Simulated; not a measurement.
# Bands by layer and vacuum level of the (001) face of hcp Tl (6-atom slab), part 4 of 4

Aim: the bands that angle-resolved photoemission would see on the (001) face of hcp Tl (6-atom slab), and the vacuum level.

DFT, PBEsol, plane-wave PAW, default files, scalar-relativistic (the session's first sound run).

So far, work function, upper face (eV): step 3 (relaxing the atoms, PBEsol) 3.74; step 4 (bands by layer, PBEsol) 3.74; step 5 (with spin–orbit coupling, PBEsol spin-orbit) 3.86; step 6 (with RPBE) 3.48.

**7. Maps in the surface zone (continued)**

A(k, E = -0.50 eV), top over kx and ky. Zero: Fermi level; centre [0, 0, 0]; axes [1, 0, 0], [0, 1, 0].

Ten even steps from '0' (0.04 eV⁻¹) to '9' (1.17 eV⁻¹):
```
04720242124202740
00282403630428200
00392306360329300
03310261116201330
22011400200411022
42141000000014124
40511003730011504
90140031013004109
22301070007010322
90140031013004109
40511003730011504
42141000000014124
22011400200411022
03310261116201330
00392306360329300
00282403630428200
04720242124202740
```
Columns: kx (Å⁻¹) from -1.30 to 1.30; rows upwards: ky (Å⁻¹) from -1.30 to 1.30.

Levels are drawn here with a half width of 0.1 eV, so heights of A(k,E) don't compare between steps with other widths.

In the map at +0.00 eV the intensity peaks 1.39 Å⁻¹ from the map's centre (the map runs past the first zone), and 33 % of the points pass 30 % of that peak; the grid step of 0.16 Å⁻¹ is coarse against sharp contours.

**8. Spin texture**

This step: DFT, PBEsol, plane-wave PAW, default files, with spin-orbit coupling.

Spinor states on a small grid round the zone centre. With an inversion centre and no moments every level is a pair of opposite spins, so no net spin is expected.

The input, input.yaml:

```yaml
crystal:
  lattice:
    - [3.456, 0.0, 0.0]
    - [-1.728, 2.9929837955, 0.0]
    - [0.0, 0.0, 29.8125]
  atoms:
    - { symbol: Tl, position: [0.3333333333, 0.6666666667, 0.7304164963] }
    - { symbol: Tl, position: [0.6666666667, 0.3333333333, 0.6376499576] }
    - { symbol: Tl, position: [0.3333333333, 0.6666666667, 0.546331237] }
    - { symbol: Tl, position: [0.6666666667, 0.3333333333, 0.453668763] }
    - { symbol: Tl, position: [0.3333333333, 0.6666666667, 0.3623500424] }
    - { symbol: Tl, position: [0.6666666667, 0.3333333333, 0.2695835037] }
kpoints:
  mp_grid: { grid: [12, 12, 1] }
  band_path:
    path:
      - [-0.2200158, -0.0805314, 0.0]
      - [-0.1650118, -0.1080333, 0.0]
      - [-0.1100079, -0.1355353, 0.0]
      - [-0.0550039, -0.1630373, 0.0]
      - [0.0, -0.1905393, 0.0]
      - [0.0550039, -0.2180412, 0.0]
      # [... 73 more points ...]
      - [0.1650118, 0.1080333, 0.0]
      - [0.2200158, 0.0805314, 0.0]
    npoints: 1
scf:
  occupations: { method: fermi_dirac, width: 0.05 }
  n_extra_bands: 22
hamiltonian:
  xc: pbesol
  pseudopotentials: { kind: paw_fr }
output:
  forces: true
  write_potential: true
  volumetric_format: []
  fatbands: true
magnetization:
  noncollinear: true
  spin_orbit: true
```

Started as:

```bash
> dft run input.yaml --threads 2 --pin off --max-ram 6144MiB --backend cpu --events-out ev --progress --plain --runs-dir out
```

Numbers of over 12 decimals in the logs are rounded to 6 here.

Log:

```text
[...]
Crystal: 6 atoms, lattice volume = 308.373 Å³
Basis set: ecut = 420 eV, 5961 PW (Γ), exchange–correlation on 48×48×400 points (8 copies of the dense FFT grid, shifted against one another)
Bands: 100, of which v1, the nominal top of the filled ones, is band 78 counted from 1 (77 counted from 0)
Symmetry: 12 space group operations + 12 with time reversal
[...]
k-points: 19 of 144
Projection manifold: j_resolved (fully-relativistic pseudo-atomic orbitals)
[...]
SCF iter   9: F=-67983.547464 eV  HF=-67983.547464 eV  |F-HF|=9.87e-9  |Δ(HF+E_count)|=   1.65e-7  Δρ=1.74e-6  dr2=1.76e-8  dr2_m=0.00e0 (ungated)  ethr=1.28e-10  |M|=0.00e0 ∫|m|=0.00e0 μB  |m|>n=0.0e0 m-floor=0.0e0 τ_xc=0.0e0  ⟨swp⟩=18.9  Hψ=8089  notcnv=0
SCF 1 converged in 9 iterations: F = -67983.547464 eV  dr2 = 1.76e-8
[...]
SCF converged after 9 iterations
Magnetization: |M| = 0.0000 μB,  M = (+0.0000, +0.0000, +0.0000) μB
Absolute magnetization: 0.0000 μB (∫|m|)
  site 0: m = (+0.0000, +0.0000, +0.0000) μB, |m| = 0.0000 μB  (R = 1.41 Å)
  site 1: m = (+0.0000, +0.0000, +0.0000) μB, |m| = 0.0000 μB  (R = 1.39 Å)
  site 2: m = (+0.0000, +0.0000, +0.0000) μB, |m| = 0.0000 μB  (R = 1.39 Å)
  site 3: m = (+0.0000, +0.0000, +0.0000) μB, |m| = 0.0000 μB  (R = 1.39 Å)
  site 4: m = (+0.0000, +0.0000, +0.0000) μB, |m| = 0.0000 μB  (R = 1.39 Å)
  site 5: m = (+0.0000, +0.0000, +0.0000) μB, |m| = 0.0000 μB  (R = 1.41 Å)
Free energy (F): -67983.547464 eV
[...]
Internal energy: -67983.524104 eV  (E = F + TS)
E sigma→0 (E₀):  -67983.535784 eV
Entropy (-TS):   -0.023361 eV (-3.893 meV/atom)
Fermi energy:    3.917308 eV
[...]
--- Forces (eV/Å), atoms counted from 1 ---
  atom   1  Tl    -0.00000000    -0.00000000    -0.05223995
  atom   2  Tl     0.00000000    -0.00000000     0.02240151
  atom   3  Tl    -0.00000000     0.00000000     0.03110167
  atom   4  Tl     0.00000000    -0.00000000    -0.03110167
  atom   5  Tl     0.00000000     0.00000000    -0.02240151
  atom   6  Tl     0.00000000     0.00000000     0.05223995
  max |Σ_I F_I| component: 1.04e-17 eV/Å
--- Band table (eV; the first three rows and the last of 19) ---
  k-point 0: bands = [... 74 lower, 3.0410, 3.0410, 4.8655, 4.8655, 6.6028, 6.6028, 7.4510, 7.4510, ... 18 higher]
  k-point 1: bands = [... 74 lower, 3.1689, 3.1689, 4.9657, 4.9657, 6.6876, 6.6876, 7.5583, 7.5583, ... 18 higher]
  k-point 2: bands = [... 74 lower, 3.5325, 3.5325, 5.2235, 5.2235, 6.8537, 6.8537, 7.8222, 7.8222, ... 18 higher]
  k-point 18: bands = [... 74 lower, 2.9790, 2.9790, 3.0421, 3.0421, 3.4036, 3.4036, 3.7628, 3.7628, ... 18 higher]
```

Run time: 9.7 min. Hardware: 2 threads of Arm Neoverse V1, shared host; peak memory 2.6 GiB.

Numbers from this step:

```yaml
free_energy: -67983.5475 eV
energy_at_zero_smearing: -67983.5358 eV
smearing_term_ts: 0.02336 eV
fermi_energy: 3.917 eV
work_function_upper_face: 3.857 eV
work_function_lower_face: 3.857 eV
```

The spin that the program lists for each member of a degenerate pair is arbitrary, and the pair's sum vanishes, so no texture is drawn.

**9. Results**

```json
{
 "work function": "3.74 eV"
}
```

**Reading.** The Fermi level of the (001) face of hcp Tl (6-atom slab) lies 3.74 eV below the vacuum. No level with weight over 0.3 between −3.0 and 2.8 eV at the labelled points has over 36 % of its weight in the top region and under 6 % in the middle, the test used here for a surface state; levels near these limits can still be surface states of a thicker slab. At 21.2 eV the valence spectrum has its highest listed peaks within 9.75 eV at 0.7 eV (Tl 6p) and 4.6 eV (Tl 6s). At 1486.7 eV the valence spectrum has its highest listed peak within 13 eV at 11.4 eV (Tl 5d). The shell named is the one with most of the intensity, cross sections included, not always the one with most states there. With spin-orbit coupling on, the work function moves from 3.74 to 3.86 eV. With RPBE, the work function moves from 3.74 to 3.48 eV. Semilocal functionals put filled localised shells such as Tl 5d too near the top of the filled states. Small or evenly spaced maxima in the DOS and spectra can be ripples of the k-mesh or the slab's few quantum-well levels. The slab's own atoms span 13.7 Å, so bulk bands appear as a few quantum-well levels, and states of the two faces can mix.

[Logs are printed without paths, hosts, clocks, repeated set-up lines and the standing remarks that a program may print on its own settings, such as how far it seeks lower states.]

[Hosts, paths, dates, database ids (printed as entryN), source tags and the programs' standing remarks are cut or masked in the printed files.]

[Maps of the electrostatic potential energy from the program leave out the sawtooth potential of an applied field or a dipole correction, so their vacuum need not be flat; work functions include it.]
